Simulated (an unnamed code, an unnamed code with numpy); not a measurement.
# CdF2: doping and the phonons, part 2 of 2

Does heavy doping soften CdF2? The cell was relaxed beforehand at this level; its volume lies 5.0 % under that of the starting entry.

unnamed code; DFT LDA, scalar-relativistic, plane waves, PAW.

So far: The starting structure; Tighter thresholds; Ground state, charge -0.3 e/cell; Phonons, charge -0.3 e/cell; Self-consistent run, charge -0.12 e/cell. The relaxed cell has a = 5.297 Å (conventional setting).

### 6. Phonons, charge -0.12 e/cell

Contents of input.yaml:

```yaml
crystal:
  lattice:
    - [0.0, 2.6487099225, 2.6487099225]
    - [2.6487099225, 0.0, 2.6487099225]
    - [2.6487099225, 2.6487099225, 0.0]
  atoms:
    - { symbol: Cd, position: [0.0, 0.0, 0.0] }
    - { symbol: F, position: [0.25, 0.25, 0.25] }
    - { symbol: F, position: [0.75, 0.75, 0.75] }
total_charge: -0.12
kpoints:
  mp_grid: { grid: [12, 12, 12] }
hamiltonian:
  xc: lda
scf:
  occupations: { method: fermi_dirac, width: 0.026 }
  n_extra_bands: 9
output:
  eigenvalues: true
phonons:
  method: dfpt
```

The run is started by

```sh
> dft run input.yaml --threads 4 --pin off --max-ram 8192MiB --backend cpu --events-out ev --progress --plain --runs-dir out
```

Numbers of over 12 decimals in the logs are rounded to 6 here.

Log:

```text
[...]
Crystal: 3 atoms, lattice volume = 37.165 Å³
Basis set: ecut = 420 eV, 725 PW (Γ), exchange–correlation on 54×54×54 points (8 copies of the dense FFT grid, shifted against one another)
Bands: 27, of which v1, the nominal top of the filled ones, is band 17 counted from 1 (16 counted from 0)
Symmetry: 48 space group operations
k-points: 163 of 1728 (irreducible under 8 space group operations, time reversal used)
[...]
k-point 2: bands = [... 13 lower, 5.4801, 6.0906, 6.3964, 6.3964, 10.7802, 18.1541, 19.7349, 19.7349, ... 6 higher]
  k-point 162: bands = [... 13 lower, 5.1383, 5.1383, 6.0611, 6.8107, 15.0300, 17.8962, 18.5154, 18.5154, ... 6 higher]
[...]
ASR residual: 7.569e-6 → 0.000e0 eV/Å²; symmetrization residual: 1.468e-6 eV/Å²
  ASR residual per site (eV/Å²): 7.57e-6 6.56e-6 6.56e-6
  Γ frequencies (cm⁻¹): 0.00 0.00 0.00 237.55 237.55 237.55 318.13 318.13 318.13
[...]
[key lines of the parts left out:]
SCF converged after 8 iterations
Free energy (F): -9705.052266 eV
Fermi energy:    11.308051 eV
```

Elapsed: 12 s, on 4 threads of Arm Neoverse V1, shared host; peak memory 0.63 GiB.

### 7. Self-consistent run, charge -0.03 e/cell

input.yaml, as its differences from that of step 6:

```diff
@@ -9,3 +9,3 @@
     - { symbol: F, position: [0.75, 0.75, 0.75] }
-total_charge: -0.12
+total_charge: -0.03
 kpoints:
@@ -18,4 +18,5 @@
 output:
+  forces: true
+  stress: true
   eigenvalues: true
-phonons:
-  method: dfpt
+  populations: true
```

Log:

```text
[...]
Crystal: 3 atoms, lattice volume = 37.165 Å³
Basis set: ecut = 420 eV, 725 PW (Γ)
Bands: 27, of which v1, the nominal top of the filled ones, is band 17 counted from 1 (16 counted from 0)
Symmetry: 48 space group operations
[...]
k-points: 72 of 1728
[...]
k-point 2: bands = [... 13 lower, 5.4810, 6.0904, 6.3934, 6.3934, 10.8128, 18.2061, 19.7771, 19.7771, ... 6 higher]
  k-point 71: bands = [... 13 lower, 5.1412, 5.1412, 6.0605, 6.8073, 15.0417, 17.9765, 18.5499, 18.5499, ... 6 higher]
--- Löwdin populations: 3 sites ---
  site symbol       q [e]
     0     Cd     18.4974
     1      F      7.6911
     2      F      7.6911
  spilling = 0.004417 (of n_electrons = 34.030000)
[key lines of the parts left out:]
SCF converged after 7 iterations
Free energy (F): -9706.043545 eV
Fermi energy:    10.558448 eV
P = ⅓ Tr σ = 0.5962 GPa (5.962 kbar)
```

Elapsed: 1.3 s, on 4 threads; peak memory 0.35 GiB; 4.4 s of CPU time.

### 8. Phonons, charge -0.03 e/cell

input.yaml, as its differences from that of step 7:

```diff
@@ -18,5 +18,4 @@
 output:
-  forces: true
-  stress: true
   eigenvalues: true
-  populations: true
+phonons:
+  method: dfpt
```

Log:

```text
[...]
Crystal: 3 atoms, lattice volume = 37.165 Å³
Basis set: ecut = 420 eV, 725 PW (Γ), exchange–correlation on 54×54×54 points (8 copies of the dense FFT grid, shifted against one another)
Bands: 27, of which v1, the nominal top of the filled ones, is band 17 counted from 1 (16 counted from 0)
Symmetry: 48 space group operations
k-points: 163 of 1728 (irreducible under 8 space group operations, time reversal used)
[...]
k-point 2: bands = [... 13 lower, 5.4810, 6.0904, 6.3934, 6.3934, 10.8128, 18.2061, 19.7771, 19.7771, ... 6 higher]
  k-point 162: bands = [... 13 lower, 5.1412, 5.1412, 6.0605, 6.8073, 15.0417, 17.9765, 18.5499, 18.5499, ... 6 higher]
[...]
ASR residual: 2.465e-5 → 0.000e0 eV/Å²; symmetrization residual: 1.179e-6 eV/Å²
  ASR residual per site (eV/Å²): 2.46e-5 1.49e-5 1.49e-5
  Γ frequencies (cm⁻¹): 0.00 0.00 0.00 237.24 237.24 237.24 318.77 318.77 318.77
[...]
[key lines of the parts left out:]
SCF converged after 7 iterations
Free energy (F): -9706.043545 eV
Fermi energy:    10.558447 eV
```

It took 12 s on 4 threads; peak memory 0.63 GiB; 44 s of CPU time.

### 9. Ground state, charge 0 e/cell

input.yaml, as its differences from that of step 8:

```diff
@@ -9,3 +9,2 @@
     - { symbol: F, position: [0.75, 0.75, 0.75] }
-total_charge: -0.03
 kpoints:
@@ -18,4 +17,5 @@
 output:
+  forces: true
+  stress: true
   eigenvalues: true
-phonons:
-  method: dfpt
+  populations: true
```

Log:

```text
[...]
Crystal: 3 atoms, lattice volume = 37.165 Å³
Basis set: ecut = 420 eV, 725 PW (Γ)
Bands: 26, of which v1, the nominal top of the filled ones, is band 17 counted from 1 (16 counted from 0)
Symmetry: 48 space group operations
[...]
k-points: 72 of 1728
[...]
k-point 2: bands = [... 13 lower, 5.4849, 6.0928, 6.3949, 6.3949, 10.8252, 18.2244, 19.7916, 19.7916, ... 5 higher]
  k-point 71: bands = [... 13 lower, 5.1451, 5.1451, 6.0643, 6.8097, 15.0468, 18.0058, 18.5627, 18.5627, ... 5 higher]
--- Löwdin populations: 3 sites ---
  site symbol       q [e]
     0     Cd     18.4745
     1      F      7.6880
     2      F      7.6880
  spilling = 0.004395 (of n_electrons = 34.000000)
[key lines of the parts left out:]
SCF converged after 6 iterations
Free energy (F): -9706.351515 eV
Fermi energy:    8.350273 eV
P = ⅓ Tr σ = -0.0010 GPa (-0.010 kbar)
```

Run time: 1.1 s. Hardware: 4 threads; peak memory 0.34 GiB; 3.7 s of CPU time.

At this level the gap is 2.99 eV on the k-mesh of the self-consistent run, which can miss the band edges.

### 10. Phonons, charge 0 e/cell

input.yaml, as its differences from that of step 9:

```diff
@@ -17,5 +17,4 @@
 output:
-  forces: true
-  stress: true
   eigenvalues: true
-  populations: true
+phonons:
+  method: dfpt
```

Log:

```text
[...]
Crystal: 3 atoms, lattice volume = 37.165 Å³
Basis set: ecut = 420 eV, 725 PW (Γ), exchange–correlation on 54×54×54 points (8 copies of the dense FFT grid, shifted against one another)
Bands: 26, of which v1, the nominal top of the filled ones, is band 17 counted from 1 (16 counted from 0)
Symmetry: 48 space group operations
k-points: 163 of 1728 (irreducible under 8 space group operations, time reversal used)
[...]
k-point 2: bands = [... 13 lower, 5.4849, 6.0928, 6.3950, 6.3950, 10.8252, 18.2244, 19.7916, 19.7916, ... 5 higher]
  k-point 162: bands = [... 13 lower, 5.1451, 5.1451, 6.0643, 6.8097, 15.0468, 18.0058, 18.5627, 18.5627, ... 5 higher]
[...]
ASR residual: 5.266e-5 → 0.000e0 eV/Å²; symmetrization residual: 3.089e-7 eV/Å²
  ASR residual per site (eV/Å²): 5.27e-5 1.90e-5 1.90e-5
  Γ frequencies (cm⁻¹): 0.00 0.00 0.00 236.94 236.94 236.94 318.77 318.77 318.77
[...]
[key lines of the parts left out:]
SCF converged after 7 iterations
Free energy (F): -9706.351515 eV
Fermi energy:    8.350298 eV
```

Elapsed: 11 s, on 4 threads; peak memory 0.62 GiB; 42 s of CPU time.

### 11. Ground state, charge 0.03 e/cell

input.yaml, as its differences from that of step 10:

```diff
@@ -9,2 +9,3 @@
     - { symbol: F, position: [0.75, 0.75, 0.75] }
+total_charge: 0.03
 kpoints:
@@ -17,4 +18,5 @@
 output:
+  forces: true
+  stress: true
   eigenvalues: true
-phonons:
-  method: dfpt
+  populations: true
```

Log:

```text
[...]
Crystal: 3 atoms, lattice volume = 37.165 Å³
Basis set: ecut = 420 eV, 725 PW (Γ)
Bands: 26, of which v1, the nominal top of the filled ones, is band 17 counted from 1 (16 counted from 0)
Symmetry: 48 space group operations
[...]
k-points: 72 of 1728
[...]
k-point 2: bands = [... 13 lower, 5.4542, 6.0694, 6.3696, 6.3696, 10.8247, 18.2364, 19.8023, 19.8023, ... 5 higher]
  k-point 71: bands = [... 13 lower, 5.1204, 5.1204, 6.0299, 6.7774, 15.0392, 18.0195, 18.5642, 18.5642, ... 5 higher]
--- Löwdin populations: 3 sites ---
  site symbol       q [e]
     0     Cd     18.4676
     1      F      7.6778
     2      F      7.6778
  spilling = 0.004322 (of n_electrons = 33.970000)
[key lines of the parts left out:]
SCF converged after 6 iterations
Free energy (F): -9706.556119 eV
Fermi energy:    6.774692 eV
P = ⅓ Tr σ = -0.0976 GPa (-0.976 kbar)
```

Wall time 1.2 s (4 threads); peak memory 0.35 GiB.

### 12. Phonons, charge 0.03 e/cell

input.yaml, as its differences from that of step 11:

```diff
@@ -18,5 +18,4 @@
 output:
-  forces: true
-  stress: true
   eigenvalues: true
-  populations: true
+phonons:
+  method: dfpt
```

Log:

```text
[...]
Crystal: 3 atoms, lattice volume = 37.165 Å³
Basis set: ecut = 420 eV, 725 PW (Γ), exchange–correlation on 54×54×54 points (8 copies of the dense FFT grid, shifted against one another)
Bands: 26, of which v1, the nominal top of the filled ones, is band 17 counted from 1 (16 counted from 0)
Symmetry: 48 space group operations
k-points: 163 of 1728 (irreducible under 8 space group operations, time reversal used)
[...]
k-point 2: bands = [... 13 lower, 5.4542, 6.0694, 6.3696, 6.3696, 10.8247, 18.2364, 19.8023, 19.8023, ... 5 higher]
  k-point 162: bands = [... 13 lower, 5.1204, 5.1204, 6.0299, 6.7774, 15.0392, 18.0195, 18.5642, 18.5642, ... 5 higher]
[...]
ASR residual: 3.700e-6 → 0.000e0 eV/Å²; symmetrization residual: 2.060e-7 eV/Å²
  ASR residual per site (eV/Å²): 1.13e-7 3.70e-6 3.70e-6
  Γ frequencies (cm⁻¹): 0.00 0.00 0.00 237.89 237.89 237.89 315.27 315.27 315.27
[...]
[key lines of the parts left out:]
SCF converged after 8 iterations
Free energy (F): -9706.556119 eV
Fermi energy:    6.774716 eV
```

The job ended after 12 s (4 threads; peak memory 0.62 GiB).

### 13. Ground state, charge 0.12 e/cell

input.yaml, as its differences from that of step 12:

```diff
@@ -9,3 +9,3 @@
     - { symbol: F, position: [0.75, 0.75, 0.75] }
-total_charge: 0.03
+total_charge: 0.12
 kpoints:
@@ -18,4 +18,5 @@
 output:
+  forces: true
+  stress: true
   eigenvalues: true
-phonons:
-  method: dfpt
+  populations: true
```

Log:

```text
[...]
Crystal: 3 atoms, lattice volume = 37.165 Å³
Basis set: ecut = 420 eV, 725 PW (Γ)
Bands: 26, of which v1, the nominal top of the filled ones, is band 17 counted from 1 (16 counted from 0)
Symmetry: 48 space group operations
[...]
k-points: 72 of 1728
[...]
k-point 2: bands = [... 13 lower, 5.3626, 5.9984, 6.2932, 6.2932, 10.8236, 18.2721, 19.8340, 19.8340, ... 5 higher]
  k-point 71: bands = [... 13 lower, 5.0465, 5.0465, 5.9276, 6.6811, 15.0159, 18.0610, 18.5688, 18.5688, ... 5 higher]
--- Löwdin populations: 3 sites ---
  site symbol       q [e]
     0     Cd     18.4462
     1      F      7.6473
     2      F      7.6473
  spilling = 0.004111 (of n_electrons = 33.880000)
[key lines of the parts left out:]
SCF converged after 7 iterations
Free energy (F): -9707.158756 eV
Fermi energy:    6.626008 eV
P = ⅓ Tr σ = -0.4026 GPa (-4.026 kbar)
```

Elapsed: 1.4 s, on 4 threads; peak memory 0.34 GiB; 4.6 s of CPU time.

### 14. Phonons, charge 0.12 e/cell

input.yaml, as its differences from that of step 13:

```diff
@@ -18,5 +18,4 @@
 output:
-  forces: true
-  stress: true
   eigenvalues: true
-  populations: true
+phonons:
+  method: dfpt
```

Log:

```text
[...]
Crystal: 3 atoms, lattice volume = 37.165 Å³
Basis set: ecut = 420 eV, 725 PW (Γ), exchange–correlation on 54×54×54 points (8 copies of the dense FFT grid, shifted against one another)
Bands: 26, of which v1, the nominal top of the filled ones, is band 17 counted from 1 (16 counted from 0)
Symmetry: 48 space group operations
k-points: 163 of 1728 (irreducible under 8 space group operations, time reversal used)
[...]
k-point 2: bands = [... 13 lower, 5.3626, 5.9984, 6.2932, 6.2932, 10.8236, 18.2721, 19.8340, 19.8340, ... 5 higher]
  k-point 162: bands = [... 13 lower, 5.0465, 5.0465, 5.9276, 6.6811, 15.0159, 18.0610, 18.5688, 18.5688, ... 5 higher]
[...]
ASR residual: 2.064e-5 → 0.000e0 eV/Å²; symmetrization residual: 1.874e-7 eV/Å²
  ASR residual per site (eV/Å²): 9.01e-6 2.06e-5 2.06e-5
  Γ frequencies (cm⁻¹): 0.00 0.00 0.00 240.35 240.35 240.35 302.81 302.81 302.81
[...]
[key lines of the parts left out:]
SCF converged after 8 iterations
Free energy (F): -9707.158757 eV
Fermi energy:    6.626010 eV
```

It took 12 s on 4 threads; peak memory 0.63 GiB; 44 s of CPU time.

### 15. Ground state, charge 0.3 e/cell

input.yaml, as its differences from that of step 14:

```diff
@@ -9,3 +9,3 @@
     - { symbol: F, position: [0.75, 0.75, 0.75] }
-total_charge: 0.12
+total_charge: 0.3
 kpoints:
@@ -18,4 +18,5 @@
 output:
+  forces: true
+  stress: true
   eigenvalues: true
-phonons:
-  method: dfpt
+  populations: true
```

Log:

```text
[...]
Crystal: 3 atoms, lattice volume = 37.165 Å³
Basis set: ecut = 420 eV, 725 PW (Γ)
Bands: 26, of which v1, the nominal top of the filled ones, is band 17 counted from 1 (16 counted from 0)
Symmetry: 48 space group operations
[...]
k-points: 72 of 1728
[...]
k-point 2: bands = [... 13 lower, 5.1812, 5.8539, 6.1384, 6.1384, 10.8223, 18.3423, 19.8953, 19.8953, ... 5 higher]
  k-point 71: bands = [... 13 lower, 4.8987, 4.8987, 5.7265, 6.4903, 14.9679, 18.1451, 18.5784, 18.5784, ... 5 higher]
--- Löwdin populations: 3 sites ---
  site symbol       q [e]
     0     Cd     18.4010
     1      F      7.5868
     2      F      7.5868
  spilling = 0.003720 (of n_electrons = 33.700000)
[key lines of the parts left out:]
SCF converged after 7 iterations
Free energy (F): -9708.329389 eV
Fermi energy:    6.386447 eV
P = ⅓ Tr σ = -1.0636 GPa (-10.636 kbar)
```

It took 1.3 s on 4 threads; peak memory 0.35 GiB.

### 16. Phonons, charge 0.3 e/cell

input.yaml, as its differences from that of step 15:

```diff
@@ -18,5 +18,4 @@
 output:
-  forces: true
-  stress: true
   eigenvalues: true
-  populations: true
+phonons:
+  method: dfpt
```

Log:

```text
[...]
Crystal: 3 atoms, lattice volume = 37.165 Å³
Basis set: ecut = 420 eV, 725 PW (Γ), exchange–correlation on 54×54×54 points (8 copies of the dense FFT grid, shifted against one another)
Bands: 26, of which v1, the nominal top of the filled ones, is band 17 counted from 1 (16 counted from 0)
Symmetry: 48 space group operations
k-points: 163 of 1728 (irreducible under 8 space group operations, time reversal used)
[...]
k-point 2: bands = [... 13 lower, 5.1813, 5.8539, 6.1384, 6.1384, 10.8223, 18.3423, 19.8953, 19.8953, ... 5 higher]
  k-point 162: bands = [... 13 lower, 4.8987, 4.8987, 5.7266, 6.4903, 14.9679, 18.1450, 18.5784, 18.5784, ... 5 higher]
[...]
ASR residual: 6.028e-6 → 0.000e0 eV/Å²; symmetrization residual: 1.652e-7 eV/Å²
  ASR residual per site (eV/Å²): 6.03e-6 5.06e-7 5.06e-7
  Γ frequencies (cm⁻¹): 0.00 0.00 0.00 243.76 243.76 243.76 270.52 270.52 270.52
[...]
[key lines of the parts left out:]
SCF converged after 9 iterations
Free energy (F): -9708.329389 eV
Fermi energy:    6.386508 eV
```

Wall time 12 s (4 threads); peak memory 0.63 GiB; 45 s of CPU time.

### 17. The series

This step: DFT LDA, scalar-relativistic, plane waves, PAW (unnamed code with numpy post-processing).

At the cell of the ground state; adiabatic phonons, no LO-TO term. Series, by row:

```
cell charge x on a uniform background (positive: holes) (e/cell)  carriers (cm^-3)  pressure change (GPa)  gap between the band sets (eV)  Fermi level - valence top (eV)  largest force component (eV/Å)  highest Γ mode (cm⁻¹)  lowest optical Γ mode (cm⁻¹)  lowest mode off Γ (cm⁻¹)
                                                            -0.3           8.07e21                      7                           2.844                           5.384                               0                  316.8                           237                         -
                                                           -0.12           3.23e21                  2.576                           2.938                           4.497                               0                  318.1                         237.6                         -
                                                           -0.03           8.07e20                  0.598                           2.981                           3.751                               0                  318.8                         237.2                         -
                                                               0                 0                  0.001                           2.993                               -                               0                  318.8                         236.9                         -
                                                            0.03           8.07e20                 -0.096                            3.03                         -0.0027                               0                  315.3                         237.9                         -
                                                            0.12           3.23e21                 -0.401                           3.143                         -0.0551                               0                  302.8                         240.3                         -
                                                             0.3           8.07e21                 -1.062                           3.366                         -0.1038                               0                  270.5                         243.8                         -
```

Table of frequency by cell charge x on a uniform background (positive: holes):

```
cell charge x on a uniform background (positive: holes) (e/cell)  highest Γ mode (cm⁻¹)  lowest optical Γ mode (cm⁻¹)
                                                          -0.300                    317                           237
                                                          -0.120                    318                           238
                                                          -0.030                    319                           237
                                                           0.000                    319                           237
                                                           0.030                    315                           238
                                                           0.120                    303                           240
                                                           0.300                    270                           244
```

### 18. Summary of results

```
cell charge x on a uniform background (positive: holes) (e/cell), first and last : -0.3 and 0.3
pressure change (GPa), first and last                                            : 7 and -1.062
gap between the band sets (eV), first and last                                   : 2.844 and 3.366
Fermi level - valence top (eV), first and last                                   : 5.384 and -0.1038
highest Γ mode (cm⁻¹), first and last                                            : 316.8 and 270.5
lowest optical Γ mode (cm⁻¹), first and last                                     : 237 and 243.8
```

With electrons at 8.1e21 cm⁻³ the highest zone-centre frequency falls by 0.6 %. With holes at 8.1e21 cm⁻³ the highest zone-centre frequency falls by 15.2 %. The highest zone-centre frequency goes from 319 to 270 cm⁻¹ at the last point. Frequencies are ranked by size, not followed by pattern, so where modes cross a single mode can soften far more than these figures show. In the members of the series only the zone centre was solved for the phonons. The ions stay at the places of the neutral crystal. The added charge is neutralised by a uniform background, so no dopant atoms are present, and the pressure of such a cell depends on that convention. Spin–orbit coupling is left out, which can shift and split bands of the heavier elements.

[Launcher and loader lines and one remark on files are left out of these logs.]

[Logs are printed without paths, hosts, clocks, repeated set-up lines and the standing remarks that a program may print on its own settings, such as how far it seeks lower states.]

[Hosts, paths, dates, database ids (printed as entryN), source tags and the programs' standing remarks are cut or masked in the printed files.]
